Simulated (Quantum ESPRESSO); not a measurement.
# VClO: parallel and opposed starts

Wanted: the moments of VClO and the energy of each order that was tried.

Main program and level: Quantum ESPRESSO 7.5; PBE with U = 3.2 eV on V d (ortho-atomic projectors); plane waves with GBRV 1.5 PBE potentials, no spin-orbit coupling.

### 1. The structure

It takes space group Pmmn (No. 59, orthorhombic). The conventional cell has a = 3.300 Å, b = 3.780 Å, c = 7.910 Å, α = 90.00°, β = 90.00°, γ = 90.00°. Nearest to V lie 4 O at 1.97 to 2.08 Å and 2 Cl at 2.36 Å. Nearest to Cl lie 2 V at 2.36 Å. Nearest to O lie 4 V at 1.97 to 2.08 Å. Farther neighbours and most contacts between anions are not listed.

The cell comes from the Crystallography Open Database.

### 2. Run 1, typed as ferro ++

The signs are those of the starting moments on the seeded atoms, the atoms that are given a moment.

File pw.in:

```
&CONTROL
  calculation = 'scf'
  prefix = 'pwscf'
  outdir = './tmp'
  pseudo_dir = './pseudo'
  disk_io = 'nowf'
/
&SYSTEM
  ibrav = 0
  celldm(1) = 8
  nat = 6
  ntyp = 3
  ecutwfc = 40
  ecutrho = 280
  nbnd = 38
  occupations = 'smearing'
  smearing = 'fd'
  degauss = 0.00367493
  nspin = 2
  starting_magnetization(1) = 0.1538
  starting_magnetization(2) = 0
  starting_magnetization(3) = 0
/
&ELECTRONS
  conv_thr = 1.2d-08
  electron_maxstep = 150
  mixing_beta = 0.3
/
ATOMIC_SPECIES
V      50.9415 v_pbe_v1.4.uspp.F.UPF
Cl     35.4500 cl_pbe_v1.4.uspp.F.UPF
O      15.9990 o_pbe_v1.2.uspp.F.UPF
CELL_PARAMETERS alat
   0.7795120264081    0.0000000000000    0.0000000000000
   0.0000000000000    0.8928955938857    0.0000000000000
   0.0000000000000    0.0000000000000    1.8684667057237
ATOMIC_POSITIONS crystal
V       0.0000000000    0.5000000000    0.1148000000
V       0.5000000000    0.0000000000    0.8852000000
Cl      0.5000000000    0.5000000000    0.3279000000
Cl      0.0000000000    0.0000000000    0.6721000000
O       0.5000000000    0.5000000000    0.9542000000
O       0.0000000000    0.0000000000    0.0458000000
K_POINTS automatic
8 6 4 0 0 0
HUBBARD {ortho-atomic}
U V-3d 3.2000
```

The run is started by

```sh
$ OMP_NUM_THREADS=1 mpirun -n 4 pw.x -nk 4 -in pw.in > pw.out
```

The program printed:

```text
Program PWSCF v.7.5 starts

     Message from routine setup:
     using ibrav=0 with symmetry is DISCOURAGED, use correct ibrav instead

     K-points division:     npool     =       4
     Subspace diagonalization in iterative solution of the eigenvalue problem:

     G-vector sticks info
     --------------------
     sticks:   dense  smooth     PW     G-vecs:    dense   smooth      PW
     Sum         995     569    171                52689    22757    3875

     Using Slab Decomposition

     bravais-lattice index     =            0
     lattice parameter (alat)  =       8.0000  a.u.
     unit-cell volume          =     665.8537 (a.u.)^3
     number of atoms/cell      =            6
     number of atomic types    =            3
     number of electrons       =        52.00
     number of Kohn-Sham states=           38
     kinetic-energy cutoff     =      40.0000  Ry
     charge density cutoff     =     280.0000  Ry
     scf convergence threshold =      1.2E-08
     mixing beta               =       0.3000
     number of iterations used =            8  plain     mixing
     Exchange-correlation= SLA  PW   PBE  PBE
                           (   1   4   3   4   0   0   0)
     Hubbard projectors: ortho-atomic
     Hubbard parameters of DFT+U (Dudarev formulation) in eV:
     U(V-3d) =  3.2000

     Internal variables: lda_plus_u =T, lda_plus_u_kind = 0

     Internal variables: orbital_resolved =F, hub_pot_fix =F, apply_U = F

     celldm(1)=   8.000000  celldm(2)=   0.000000  celldm(3)=   0.000000
     celldm(4)=   0.000000  celldm(5)=   0.000000  celldm(6)=   0.000000

     crystal axes: (cart. coord. in units of alat)
               a(1) = (   0.779512   0.000000   0.000000 )
               a(2) = (   0.000000   0.892896   0.000000 )
               a(3) = (   0.000000   0.000000   1.868467 )

     reciprocal axes: (cart. coord. in units 2 pi/alat)
               b(1) = (  1.282854  0.000000  0.000000 )
               b(2) = (  0.000000  1.119952  0.000000 )
               b(3) = (  0.000000  0.000000  0.535198 )

     PseudoPot. # 1 for V  read from file:
     v_pbe_v1.4.uspp.F.UPF
     Pseudo is Ultrasoft + core correction, Zval = 13.0
     Generated by new atomic code, or converted to UPF format
     Using radial grid of  853 points,  6 beta functions with:
                l(1) =   0
                l(2) =   0
                l(3) =   1
                l(4) =   1
                l(5) =   2
                l(6) =   2
     Q(r) pseudized with  8 coefficients,  rinner =    1.100   1.100   1.100
                                                       1.100   1.100

     PseudoPot. # 2 for Cl read from file:
     cl_pbe_v1.4.uspp.F.UPF
     Pseudo is Ultrasoft + core correction, Zval =  7.0
     Generated by new atomic code, or converted to UPF format
     Using radial grid of  909 points,  6 beta functions with:
                l(1) =   0
                l(2) =   0
                l(3) =   1
                l(4) =   1
                l(5) =   2
                l(6) =   2
     Q(r) pseudized with  8 coefficients,  rinner =    1.300   1.300   1.300
                                                       1.300   1.300

     PseudoPot. # 3 for O  read from file:
     o_pbe_v1.2.uspp.F.UPF
     Pseudo is Ultrasoft + core correction, Zval =  6.0
     Generated by new atomic code, or converted to UPF format
     Using radial grid of  737 points,  5 beta functions with:
                l(1) =   0
                l(2) =   0
                l(3) =   1
                l(4) =   1
                l(5) =   2
     Q(r) pseudized with  8 coefficients,  rinner =    0.900   0.900   0.900
                                                       0.900   0.900

     atomic species   valence    mass     pseudopotential
     V                13.00    50.94150     V ( 1.00)
     Cl                7.00    35.45000     Cl( 1.00)
     O                 6.00    15.99900     O ( 1.00)

     Starting magnetic structure
     atomic species   magnetization
     V               0.154
     Cl              0.000
     O               0.000

      8 Sym. Ops., with inversion, found ( 4 have fractional translation)

   Cartesian axes

     site n.     atom                  positions (alat units)
         1        V      tau(   1) = (   0.0000000   0.4464478   0.2145000  )
         2        V      tau(   2) = (   0.3897560   0.0000000   1.6539667  )
         3        Cl     tau(   3) = (   0.3897560   0.4464478   0.6126702  )
         4        Cl     tau(   4) = (   0.0000000   0.0000000   1.2557965  )
         5        O      tau(   5) = (   0.3897560   0.4464478   1.7828909  )
         6        O      tau(   6) = (   0.0000000   0.0000000   0.0855758  )

     number of k points=    60  Fermi-Dirac smearing, width (Ry)=  0.0037
                       cart. coord. in units 2pi/alat
        k(    1) = (   0.0000000   0.0000000   0.0000000), wk =   0.0052083
        k(    2) = (   0.0000000   0.0000000   0.1337995), wk =   0.0104167
        k(    3) = (   0.0000000   0.0000000  -0.2675991), wk =   0.0052083
        k(    4) = (   0.0000000   0.1866586   0.0000000), wk =   0.0104167
        k(    5) = (   0.0000000   0.1866586   0.1337995), wk =   0.0208333
        [... 55 further k-points ...]

     Dense  grid:    52689 G-vectors     FFT dimensions: (  36,  40,  80)

     Smooth grid:    22757 G-vectors     FFT dimensions: (  30,  30,  64)

     Check: negative core charge=   -0.000002
     Generating pointlists ...
     new r_m :   0.1917 (alat units)  1.5335 (a.u.) for type    1
     new r_m :   0.2298 (alat units)  1.8387 (a.u.) for type    2
     new r_m :   0.1917 (alat units)  1.5335 (a.u.) for type    3

     Initial potential from superposition of free atoms

     starting charge      51.9975, renormalised to      52.0000

     negative rho (up, down):  1.567E-02 1.550E-02

     STARTING HUBBARD OCCUPATIONS:

     =================== HUBBARD OCCUPATIONS ===================
     ------------------------ ATOM    1 ------------------------
     Tr[ns(  1)] (up, down, total) =   3.00000  0.00000  3.00000
     Atomic magnetic moment for atom   1 =   3.00000
     [... lines left out ...]
     ------------------------ ATOM    2 ------------------------
     Tr[ns(  2)] (up, down, total) =   3.00000  0.00000  3.00000
     Atomic magnetic moment for atom   2 =   3.00000
     [... lines left out ...]
     Number of occupied Hubbard levels =    6.0000

     Atomic wfc used for Hubbard projectors are orthogonalized

     Starting wfcs are   36 randomized atomic wfcs +    2 random wfcs

     Self-consistent Calculation

     iteration #  1     ecut=    40.00 Ry     beta= 0.30
     Davidson diagonalization with overlap
     ethr =  1.00E-02,  avg # of iterations =  5.2

     =================== HUBBARD OCCUPATIONS ===================
     ------------------------ ATOM    1 ------------------------
     Tr[ns(  1)] (up, down, total) =   2.59374  0.42944  3.02318
     Atomic magnetic moment for atom   1 =   2.16430
     [... lines left out ...]
     ------------------------ ATOM    2 ------------------------
     Tr[ns(  2)] (up, down, total) =   2.59374  0.42944  3.02318
     Atomic magnetic moment for atom   2 =   2.16430
     [... lines left out ...]
     Number of occupied Hubbard levels =    6.0464

     negative rho (up, down):  1.543E-02 1.622E-02

     total energy              =    -421.19182969 Ry
     estimated scf accuracy    <       1.21999946 Ry

     total magnetization       =     4.00 Bohr mag/cell
     absolute magnetization    =     4.60 Bohr mag/cell

     iteration #  2     ecut=    40.00 Ry     beta= 0.30
     Davidson diagonalization with overlap
     ethr =  2.35E-03,  avg # of iterations =  2.1

     negative rho (up, down):  1.518E-02 1.664E-02

     total energy              =    -421.47503877 Ry
     estimated scf accuracy    <       0.12329673 Ry

     total magnetization       =     4.00 Bohr mag/cell
     absolute magnetization    =     4.54 Bohr mag/cell

     iteration #  3     ecut=    40.00 Ry     beta= 0.30
     Davidson diagonalization with overlap
     ethr =  2.37E-04,  avg # of iterations =  4.1

     negative rho (up, down):  1.481E-02 1.731E-02

     total energy              =    -421.51115549 Ry
     estimated scf accuracy    <       0.07282386 Ry

     total magnetization       =     4.00 Bohr mag/cell
     absolute magnetization    =     4.45 Bohr mag/cell

     [... further iterations left out ...]

     iteration # 11     ecut=    40.00 Ry     beta= 0.30
     Davidson diagonalization with overlap
     ethr =  4.50E-09,  avg # of iterations =  3.1

     negative rho (up, down):  1.418E-02 1.826E-02

     total energy              =    -421.54379492 Ry
     estimated scf accuracy    <       0.00000056 Ry

     total magnetization       =     4.00 Bohr mag/cell
     absolute magnetization    =     4.19 Bohr mag/cell

     iteration # 12     ecut=    40.00 Ry     beta= 0.30
     Davidson diagonalization with overlap
     ethr =  1.07E-09,  avg # of iterations =  2.8

     negative rho (up, down):  1.418E-02 1.826E-02

     total energy              =    -421.54379525 Ry
     estimated scf accuracy    <       0.00000006 Ry

     total magnetization       =     4.00 Bohr mag/cell
     absolute magnetization    =     4.19 Bohr mag/cell

     iteration # 13     ecut=    40.00 Ry     beta= 0.30
     Davidson diagonalization with overlap
     ethr =  1.20E-10,  avg # of iterations =  2.0

     negative rho (up, down):  1.418E-02 1.826E-02

     total energy              =    -421.54379532 Ry
     estimated scf accuracy    <       0.00000002 Ry

     total magnetization       =     4.00 Bohr mag/cell
     absolute magnetization    =     4.19 Bohr mag/cell

     iteration # 14     ecut=    40.00 Ry     beta= 0.30
     Davidson diagonalization with overlap
     ethr =  3.25E-11,  avg # of iterations =  2.0

     negative rho (up, down):  1.418E-02 1.826E-02

     Magnetic moment per site  (integrated on atomic sphere of radius R)
     atom   1 (R=0.192)  charge=  9.7251  magn=  1.5400
     atom   2 (R=0.192)  charge=  9.7251  magn=  1.5400
     atom   3 (R=0.230)  charge=  5.1736  magn= -0.0115
     atom   4 (R=0.230)  charge=  5.1736  magn= -0.0115
     atom   5 (R=0.192)  charge=  5.4981  magn= -0.0159
     atom   6 (R=0.192)  charge=  5.4981  magn= -0.0159

     End of self-consistent calculation

     =================== HUBBARD OCCUPATIONS ===================
     ------------------------ ATOM    1 ------------------------
     Tr[ns(  1)] (up, down, total) =   2.66062  0.65811  3.31873
     Atomic magnetic moment for atom   1 =   2.00251
     [... lines left out ...]
     ------------------------ ATOM    2 ------------------------
     Tr[ns(  2)] (up, down, total) =   2.66062  0.65811  3.31873
     Atomic magnetic moment for atom   2 =   2.00251
     [... lines left out ...]
     Number of occupied Hubbard levels =    6.6375

     Number of k-points >= 100: set verbosity='high' to print the bands.

     the Fermi energy is     7.1896 ev

!    total energy              =    -421.54379537 Ry
     estimated scf accuracy    <          2.1E-09 Ry
     smearing contrib. (-TS)   =      -0.00000000 Ry
     internal energy E=F+TS    =    -421.54379537 Ry

     The total energy is F=E-TS. E is the sum of the following terms:
     one-electron contribution =    -379.16528774 Ry
     hartree contribution      =     207.94847265 Ry
     xc contribution           =     -73.01803309 Ry
     ewald contribution        =    -177.56304860 Ry
     Hubbard energy            =       0.25410142 Ry

     total magnetization       =     4.00 Bohr mag/cell
     absolute magnetization    =     4.19 Bohr mag/cell

     convergence has been achieved in  14 iterations

=------------------------------------------------------------------------------=
   JOB DONE.
=------------------------------------------------------------------------------=
```

Elapsed: 52 s, on 4 MPI ranks of Intel Xeon 6975P-C (Granite Rapids), shared host; peak memory 0.72 GiB.

Spin moment in the atom's sphere by atom:

```tsv
atom	spin moment in the atom's sphere (μB)
V1	1.54
V2	1.54
Cl3	-0.01
Cl4	-0.01
O5	-0.02
O6	-0.02
```

Numbers from this step:

```
smearing term TS       : 3.56e-8 eV
magnetization          : 4 μB
absolute magnetization : 4.188 μB
final state            : ferromagnetic
```

(Continued in part 2 of 3.)

[Logs and program files are shortened in this print: banners, set-up blocks, solver, clock and traceback lines can be left out without a mark of their own.]

[Logs are printed without paths, hosts, clocks, repeated set-up lines and the standing remarks that a program may print on its own settings, such as how far it seeks lower states.]

[Hosts, paths, dates, database ids (printed as entryN), source tags and the programs' standing remarks are cut or masked in the printed files.]

[Where a cell is said to come from a database of computed structures, the database is the Materials Project.]
